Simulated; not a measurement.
# YPO4 (I4_1/amd):V_O-C_P, thermodynamic levels from a 48-atom cell, part 2 of 2

Wanted: the transition levels of a complex in YPO4 (I4_1/amd), from a cell of 48 host atoms with 1 site emptied and C put on another atom's site.

Place-levels on PBEsol runs: charge-transition levels and formation energies with image-charge correction and potential alignment at the atomic sites.

So far: Starting point; What was run first; Placing the levels, PBEsol.

### 3. Placing the levels, PBEsol (continued)

Levels between the charges placed, in eV above the valence top:

```
        gap (eV)  (+2/+1)  (+1/0)  (0/−1)
PBEsol      6.08     0.00    4.12    4.26
```

Corrections by state:

```
charge  moment (μB)  image terms and alignment (eV)  band filling (eV)                               ε used  over the lowest of its charge, as the program ranks them, band filling apart (eV)
    +2          1.0                           0.040             -0.413  principal values (8.66, 8.66, 9.87)                                                                              0.000
    +1          0.0                          -0.096                  -  principal values (8.66, 8.66, 9.87)                                                                              0.000
     0          1.0                           0.000                  -                                    -                                                                              0.000
    −1          0.0                           0.597                  -  principal values (8.66, 8.66, 9.87)                                                                              0.000
    +1          2.0                          -0.164                  -  principal values (8.66, 8.66, 9.87)                                                                              4.170
    −1          2.0                           0.571                  -  principal values (8.66, 8.66, 9.87)                                                                              1.278
```

From the program's caveats on the states, each cut to its opening words:

- charge +2 (1 μB), +1, −1, +1 (2 μB), −1 (2 μB): how wide its charge is, is not read beside other atoms or cores, and a band state would take no correction
- charge +2 (1 μB), +1, 0 (1 μB), −1, +1 (2 μB), −1 (2 μB): its only k-point is the zone centre, where a defect's energies can be off by tenths of an eV or more
- charge +2 (1 μB): a band-filling correction moves a carrier to the host's band edge, which changes its energy by -0.413 eV
- charge +2 (1 μB): the far atoms show a dipole or second moment of the defect's charge, for which the correction takes or leaves out 0.054 eV: further moments aren't read, and [...]
- charge +2 (1 μB): its displacements don't fall off away from the defect: farther atoms stand 0.018 Å off the host's places
- charge +2 (1 μB), 0 (1 μB), +1 (2 μB), −1 (2 μB): flagged: stability check not made
- charge +1: the far atoms show a dipole or second moment of the defect's charge, for which the correction takes or leaves out 0.06 eV: further moments aren't read, and the [...]
- charge +1: its displacements don't fall off away from the defect: farther atoms stand 0.025 Å off the host's places
- charge 0 (1 μB): its displacements don't fall off away from the defect: farther atoms stand 0.027 Å off the host's places
- charge −1: its alignment with the host at atomic sites is doubtful: the mean over the far sites moves by +0.0909 eV from their farther parts to their nearer, more than [...]
- charge −1: the far atoms show a dipole or second moment of the defect's charge, for which the correction takes or leaves out 0.15 eV: further moments aren't read, and the [...]
- charge +1 (2 μB): its moments are held at its close (magnetization.spin_locking), by a field of 1.546 eV a Bohr magneton, and its energy and levels are of the state that this [...]
- charge −1 (2 μB): the far atoms show a dipole or second moment of the defect's charge, for which the correction takes or leaves out 0.132 eV: further moments aren't read, and [...]
- charge −1 (2 μB): its displacements don't fall off away from the defect: farther atoms stand 0.032 Å off the host's places

Chemical potentials of the elements' reference phases, run alike. Formation energies (elemental references), with the Fermi level at the valence top and at the conduction bottom (gap 6.08 eV):

```
charge  at valence top (eV)  at conduction bottom (eV)  correction included (eV)
    +2                 4.72                      16.87                     -0.37
    +1                 4.72                      10.79                     -0.10
     0                 8.83                       8.83                      0.00
    −1                13.10                       7.02                      0.60
```

Fermi level (eV), lowest formation energy (eV) and a bar from the least value:
```
     0.00       4.72 
     0.55       5.27 ####
     1.10       5.82 ########
     1.66       6.37 #############
     2.21       6.92 #################
     2.76       7.48 #####################
     3.32       8.03 #########################
     3.87       8.59 #############################
     4.42       8.68 ##############################
     4.97       8.13 ##########################
     5.52       7.57 ######################
     6.08       7.02 #################
```

Transition levels lie at 0.00 eV (+2/+1), 4.12 eV (+1/0) and 4.26 eV (0/−1) above the valence top.

### 4. A changed set-up

In this try the input is made faulty on purpose, to show what that does.

A choice is tested by changing it alone.

levels.try0.yaml is levels.point.yaml with these lines changed:

```diff
+epsilon: [3.21, 3.21, 3.63]
+static_epsilon: [3.21, 3.21, 3.63]
```

Started as:

```sh
$ dft place-levels levels.try0.yaml -- --threads 2 --pin off --max-ram 3768MiB
```

Output:

```text
[...]
(+1/0) 3.806 eV above the valence edge, 2.270 eV under the conduction edge
(0/-1) 4.574 eV above the valence edge, 1.502 eV under the conduction edge
formation energy of charge +2: +5.028 eV with the Fermi level at the valence edge
formation energy of charge +1: +5.028 eV with the Fermi level at the valence edge
formation energy of charge 0: +8.834 eV with the Fermi level at the valence edge
formation energy of charge -1: +13.408 eV with the Fermi level at the valence edge
  edges by pbesol, gap 6.076 eV; the host is sampled to repeats of 9.14 Å
[... the lines on each state left out ...]
```

The change: the electronic dielectric constant for relaxed ions.

Levels in eV above the valence top; the changed ones are not the defect's:

```
           gap (eV)  (+2/+1)  (+1/0)  (0/−1)
  changed      6.08     0.00    3.81    4.57
as set up      6.08     0.00    4.12    4.26
```

The largest shift is 0.31 eV, band-filling terms included.

### 5. Outcome

* gap of the host: 6.08 eV (PBEsol)
* level (plus 2/plus 1): 0.00 eV above the valence top (-0.41 eV above the valence top without the band-filling term)
* level (plus 1/0): 4.12 eV above the valence top
* level (0/minus 1): 4.26 eV above the valence top
* lowest of the charges placed, just above the valence top (0.02 eV): +1
* lowest of the charges placed, just below the conduction bottom (0.02 eV): −1
* lowest formation energy at mid-gap of the charges run, elemental references: 7.76 eV

In words: Of the charges placed (−1, 0, +1 and +2), the lowest changes at 4.12 eV (+1/0) and 4.26 eV (0/−1) above the valence top, in a gap of 6.08 eV. Charges below −1 were not placed, so these runs say nothing of levels that involve them. States placed: +2 at 1 μB; +1 at 0 μB and 2 μB; 0 at 1 μB; −1 at 0 μB and 2 μB. Other spin states or structures, where not listed, weren't placed. The program finds carriers beyond a band edge of the host and adds a band-filling term at charge +2 (-0.41 eV); steps to such a charge show no bound level, and a defect level inside a band would be read the same way. C is taken at its element; compounds, which aren't counted here, bound the chemical potentials and would shift these formation energies. The host's edges are those of its k-mesh, which holds the zone centre of the supercell; an edge off that mesh would narrow the gap. The program doubts the alignment of potentials for at least one state, a sign that the cell is small. Keep in mind: sampling at the zone centre alone can move energies of charged and open-shell states by tenths of an eV or more in cells of this size; PBEsol makes the gap too small and tends to spread out bound carriers; where a gas molecule sets a chemical potential or the host's formation energy, its binding is uncorrected.

Wall times in the study that this comes from, which may hold more runs than are used here, all on 2 threads of Arm Neoverse V2, shared host:

| run | level | formula | atoms | charge | k-mesh | cutoff | runs | wall time |
| --- | --- | --- | --- | --- | --- | --- | --- | --- |
| cell relaxation | PBEsol | YPO4 | 12 | 0 | 6×6×6 | 420 eV | 1 | 30 s |
| DFPT phonons | PBEsol | YPO4 | 12 | 0 | 5×5×5 | 420 eV | 1 | 6.2 min |
| relaxation of atoms | PBEsol | Y8P7CO31 | 47 | -1 to +1 | 1×1×1 | 420 eV | 2 | 35 to 39 s each |
| relaxation of atoms | PBEsol, spin-polarised | Y8P7CO31 | 47 | -1 to +2 | 1×1×1 | 420 eV | 4 | 80 s to 2.1 min each |
| relaxation of atoms | PBEsol | YPO4 | 48 | 0 | 1×1×1 | 420 eV | 1 | 13 s |
| SCF, from a saved state | PBEsol | Y8P7CO31 | 47 | -1 to +1 | 1×1×1 | 420 eV | 2 | 4.4 to 5 s each |
| SCF and fields at the nuclei, from a saved state | PBEsol, spin-polarised | Y8P7CO31 | 47 | -1 to +2 | 1×1×1 | 420 eV | 4 | 18 to 20 s each |
| SCF | PBEsol | YPO4 | 48 | 0 | 1×1×1 | 420 eV | 1 | 9.6 s |
| place-levels (post-processing) | PBEsol | Y8P7CO31 | 47 | 0 | – | – | 1 | 0.37 s |
| place-levels (post-processing) (altered settings) | PBEsol | Y8P7CO31 | 47 | 0 | – | – | 1 | 0.36 s |

Each time is that of one step. Some steps read the files of earlier runs, which need not all be listed here.

[Logs are printed without paths, hosts, clocks, repeated set-up lines and the standing remarks that a program may print on its own settings, such as how far it seeks lower states.]

[Hosts, paths, dates, database ids (printed as entryN), source tags and the programs' standing remarks are cut or masked in the printed files.]

[Where a table of states has a column of steps, it counts the stored structures, which are thinned; the runs took as many ionic steps or more.]

[A defect's name tells the site on which it was built; relaxed atoms can leave that site.]

[For some hosts the program warned that the k-mesh of the response run may be too coarse for force constants and the static dielectric constant; such warnings are not shown here.]
